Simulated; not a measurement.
# CaF2 (Fluorite, Fm-3m): energy less the reference against strain, fitted and tested on a withheld row

System: CaF2 (Fluorite, Fm-3m), 2 F and 1 Ca in the cell. From the study “CaF2 (Fluorite, Fm-3m) under biaxial strain in the (111) plane”.

Method: DFT LDA, scalar-relativistic, plane waves, PAW; PAW set soft_1. Settings shared by all rows: cutoff 420 eV, 8×8×8 k-mesh. The PAW files were made for PBE; the program adapts parts of them to the functional of the run, but their partial waves stay those of PBE, an approximation that was not tested in this session. Only the zone centre was solved, so an instability at another wavevector cannot show here.

Stress is positive in compression; energies are extrapolated to zero smearing, and E0 is that at rest; the axis is the normal of the plane; the edges not held and the atoms are relaxed in each cell.

Results; the value marked ? is withheld:

```
strain (%)  energy less the reference (meV/atom)
        -4                                 20.93
        -3                                 11.58
        -2                                  5.07
        -1                                  1.27
         0                                  0.00
         1                                     ?
         2                                  4.71
         3                                 10.29
         4                                 17.84
```

**Question.** Fit the rows given and predict the energy less the reference at strain = 1 %.

**Law.** Counted from rest, the energy starts with the square of the strain, and a cubic term holds the first anharmonic part. In symbols, E = c2 x² + c3 x³, x in %, with energy less the reference in meV/atom.

**Fit.** Least squares on 7 rows gives c2 = 1.2129 and c3 = -0.024085.

```
strain (%)  computed     fit  computed − fit
        -4     20.93  20.948          -0.018
        -3     11.58  11.566           0.014
        -2      5.07   5.044           0.026
        -1      1.27   1.237           0.033
         2      4.71   4.659           0.051
         3     10.29  10.266           0.024
         4     17.84  17.865          -0.025
```

The cubic term is negative, so stretching costs less than compression of the same size.

**Prediction.** At strain = 1 % the law predicts 1.189 meV/atom. The computed value is 1.23 meV/atom, 0.041 above the prediction. The row lies between fitted rows, so this is an interpolation. The miss is 1.4 times the rms residual of the fit, 0.029.

Wall times in the study that this comes from, which may hold more runs than are used here (LDA, CaF2, 3 atoms, k-mesh 8×8×8, cutoff 420 eV), all on 4 threads of Intel Xeon at 2.50GHz (Skylake/Cascade Lake), shared host:

| run | runs | wall time |
| --- | --- | --- |
| cell relaxation | 10 | 2.3 to 15 s each |
| DFPT phonons | 9 | 16 to 28 s each |

[Logs are printed without paths, hosts, clocks, repeated set-up lines and the standing remarks that a program may print on its own settings, such as how far it seeks lower states.]

[Hosts, paths, dates, database ids (printed as entryN), source tags and the programs' standing remarks are cut or masked in the printed files.]
